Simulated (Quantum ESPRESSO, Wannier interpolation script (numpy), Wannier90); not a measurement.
# Turning the moments of VRu, part 2 of 2

Aim: see how the Hall vector of VRu follows the direction of the moments.

Quantum ESPRESSO and Wannier90; PBE, plane waves, spinors with spin–orbit coupling; Wannier interpolation.

So far. Step 7 (Self-consistent run, Quantum ESPRESSO): The largest moment ends at 0.36 μB, far under the largest typed one.

### Step 9. Interpolation on dense meshes

Level of this step: Wannier interpolation of PBE plane-wave DFT on spinors with spin-orbit coupling, PseudoDojo norm-conserving fully relativistic potentials; rigid bands, intrinsic parts; majority spin along the axis (Wannier interpolation script (numpy)).

The same sums are made on Wannier90's model.

berry.in reads:

```
seed = w
model = wannier90
reduce_mesh = true
fermi_energy = 20.77518
temperature = 100
threads = 4
electrons = 13
moments = 0.360 -0.000 0.000  -0.031 0.000 -0.000
meshes = 25 25 25  55 55 55  85 85 85
outer_window = 12.63 67.69
frozen_window = 12.63 23.78
l_leaves_out = 2 5  # p shells of the metals
broadening = 0.2
plane = -0.5 -0.5 -0.0  1 0 0  0 1 0
plane_points = 61
node_window = 0.2
node_mesh = 14
```

Run with:

```
> python berry.py berry.in
```

Log:

```text
Wannier interpolation of Berry-phase quantities

 bands 74, functions 36, k-points 125 (5 5 5), neighbours 6
 states in the outer window: 68 to 73; frozen: 20 to 24
 subspace: Omega_I = 26.2196 A^2 [...]; least singular value of the projections 1.16e-01; [...]; share on the trial orbitals 0.9895
 total spread 45.4193 A^2
   n      centre (A)                     spread (A^2)
   1    1.4720    1.4720    1.5630     1.8957
   2    1.4720    1.4720    1.5630     1.8957
   3    1.4720    1.4720    1.5630     1.8656
   4    1.4720    1.4720    1.5630     1.8656
   5    1.4720    1.4720    1.5630     1.8102
   6    1.4720    1.4720    1.5630     1.8102
[...]
sums are averaged over 8 operations of the point group (4 with time reversal)
 Fermi level of the model for 13 electrons at 100 K: 20.7891 eV (+14 meV from the typed one)
 model ready after 17 s

 anomalous Hall conductivity at the Fermi level (S/cm)
   mesh            T = 0: yz          zx          xy    |  T: yz          zx          xy       seconds   points summed
   25   25   25       -869.4         0.0         0.0  |      -568.1         0.0         0.0      12.1     15625
   55   55   55       -406.2         0.0         0.0  |      -352.0         0.0         0.0      20.8     27000
   85   85   85       -502.3         0.0         0.0  |      -405.9         0.0         0.0      67.8     91125
 mesh 25 25 25: spin Hall z:xy x:yz y:zx      43.0     325.7      -0.3; orbital    4009.6    3443.2    3139.8; Nernst   0.341   0.000   0.000
 mesh 55 55 55: spin Hall z:xy x:yz y:zx     158.5     -13.4      17.7; orbital    3989.9    3297.7    3053.8; Nernst  -1.854   0.000   0.000
 mesh 85 85 85: spin Hall z:xy x:yz y:zx      42.0      41.6       7.4; orbital    4035.1    3473.8    3065.5; Nernst  -0.419   0.000   0.000
 largest part removed by the averaging on the shifted mesh 25 25 25 (noise of model and mesh): ahc 29, shc 59, ohc 64

 at the Fermi level, T = 100 K: states below 12.999, density of states 3.554 /eV a cell
 anomalous Nernst conductivity yz zx xy (A/(m K)):    -0.419     0.000     0.000
 plasma energies xx yy zz (eV):    6.182    6.198    5.548
 spin moment of the model (muB):    0.423    0.000    0.000
 orbital moment about the atoms (muB):  -0.0072   0.0000   0.0000
 spin Hall conductivity ((hbar/e) S/cm); rows current, columns field
   x         0.0        0.0        0.0
             0.0        0.0       41.6
             0.0      -86.7        0.0
   y         0.0        0.0      302.3
             0.0        0.0        0.0
             7.4        0.0        0.0
   z         0.0       42.0        0.0
           -22.0        0.0        0.0
             0.0        0.0        0.0
 orbital (atom-centred) Hall conductivity ((hbar/e) S/cm); rows current, columns field
   x         0.0        0.0        0.0
             0.0        0.0     3473.8
             0.0    -2995.3        0.0
   y         0.0        0.0    -3396.7
             0.0        0.0        0.0
          3065.5        0.0        0.0
   z         0.0     4035.1        0.0
         -3995.6        0.0        0.0
             0.0        0.0        0.0
[...]
curvature map on 61 x 61 points: largest |Omega| x y z (A^2)      850.8     1512.2        0.0

 touching points of neighbouring bands within 0.2 eV: 40 found (14 s; the search isn't exhaustive)
    k (fractional)              lower band  E-EF (eV)  Chern number
   0.0000   0.4403   0.2993       14       0.081 line or unresolved
   0.0000   0.2118   0.3090       14      -0.097 line or unresolved
   0.0000   0.3832  -0.2386       14      -0.176 line or unresolved
   0.0000   0.3669   0.2346       14      -0.172 line or unresolved
   0.0000  -0.4141  -0.2587       14      -0.106 line or unresolved
   0.2909   0.0000   0.2309       14      -0.038 line or unresolved
   0.0000   0.0029   0.3959       15      -0.094 line or unresolved
  -0.5000  -0.1883   0.1546       13      -0.121 line or unresolved
   0.0000  -0.2492  -0.2545       14       0.025 line or unresolved
   0.2909   0.0000  -0.2309       14      -0.038 line or unresolved
   0.0000  -0.0038  -0.3832       15      -0.034 line or unresolved
   0.0000   0.2251   0.2901       14      -0.036 line or unresolved
   0.0000  -0.1980  -0.3133       14      -0.135 line or unresolved
   0.0000  -0.2070   0.3129       14      -0.115 line or unresolved
   0.0000  -0.2162   0.3037       14      -0.077 line or unresolved
  -0.5000  -0.2045  -0.1246       13      -0.053 line or unresolved
   0.0000   0.1907  -0.3040       14      -0.124 line or unresolved
   0.0000  -0.3677  -0.2348       14      -0.172 line or unresolved
   0.1176   0.3823   0.2208       13      -0.111 line or unresolved
  -0.2909   0.0000  -0.2309       14      -0.038 line or unresolved
   0.2198   0.2199   0.5000       13       0.190       -1
  -0.2909   0.0000   0.2309       14      -0.038 line or unresolved
   0.0000  -0.3907   0.2412       14      -0.172 line or unresolved
   0.0000   0.3769  -0.2369       14      -0.176 line or unresolved
  -0.2058  -0.2081   0.5000       13       0.147       -1
   0.0000  -0.2216   0.2957       14      -0.052 line or unresolved
   0.0000  -0.2801   0.1490       14      -0.083 line or unresolved
   0.1421  -0.5000  -0.4782       12      -0.131       -1
  -0.5000   0.0796   0.0020       16       0.020 line or unresolved
  -0.2960   0.0000   0.1487       14      -0.161 line or unresolved
  -0.5000   0.0983  -0.2732       15       0.166 line or unresolved
   0.1229  -0.4144   0.0000       16       0.162 line or unresolved
   0.1176  -0.3823   0.2208       13      -0.111 line or unresolved
  -0.3395  -0.1381   0.0000       15      -0.029       +1
  -0.5000  -0.1892  -0.1532       13      -0.117 line or unresolved
  -0.1120  -0.5000   0.4866       12       0.030       -1
  -0.1176   0.3823   0.2208       13      -0.111 line or unresolved
   0.0000  -0.3018  -0.2290       14      -0.064 line or unresolved
   0.0000   0.2319  -0.2784       14      -0.008 line or unresolved
   0.0000   0.3540   0.2321       14      -0.161 line or unresolved

 done after 138 s
```

Wall time 2.3 min (4 threads of Intel Xeon Platinum 8488C (Sapphire Rapids), shared host); peak memory 0.6 GiB.

The model could not be held against a path, so its sums are not taken as properties.

Read from the output:

```yaml
least_singular_value_of_the_projections: 0.1158
```

### Step 10. Results

* comparison: none obtained

What this shows: Fewer than two runs gave values that stand (spin along (0.00, 0.00, 1.00): the model could not be checked on a path and spin along (1.00, 0.00, 0.00): the model could not be checked on a path), so the series gives no comparison.

[Logs and program files are shortened in this print: banners, set-up blocks, solver, clock and traceback lines can be left out without a mark of their own.]

[Logs are printed without paths, hosts, clocks, repeated set-up lines and the standing remarks that a program may print on its own settings, such as how far it seeks lower states.]

[Hosts, paths, dates, database ids (printed as entryN), source tags and the programs' standing remarks are cut or masked in the printed files.]

[Where a cell is said to come from a database of computed structures, the database is the Materials Project.]

[Lattice constants of own cells that a recipe calls measured were typed without a cited source.]

[This study's Quantum ESPRESSO runs used version 7.5.]
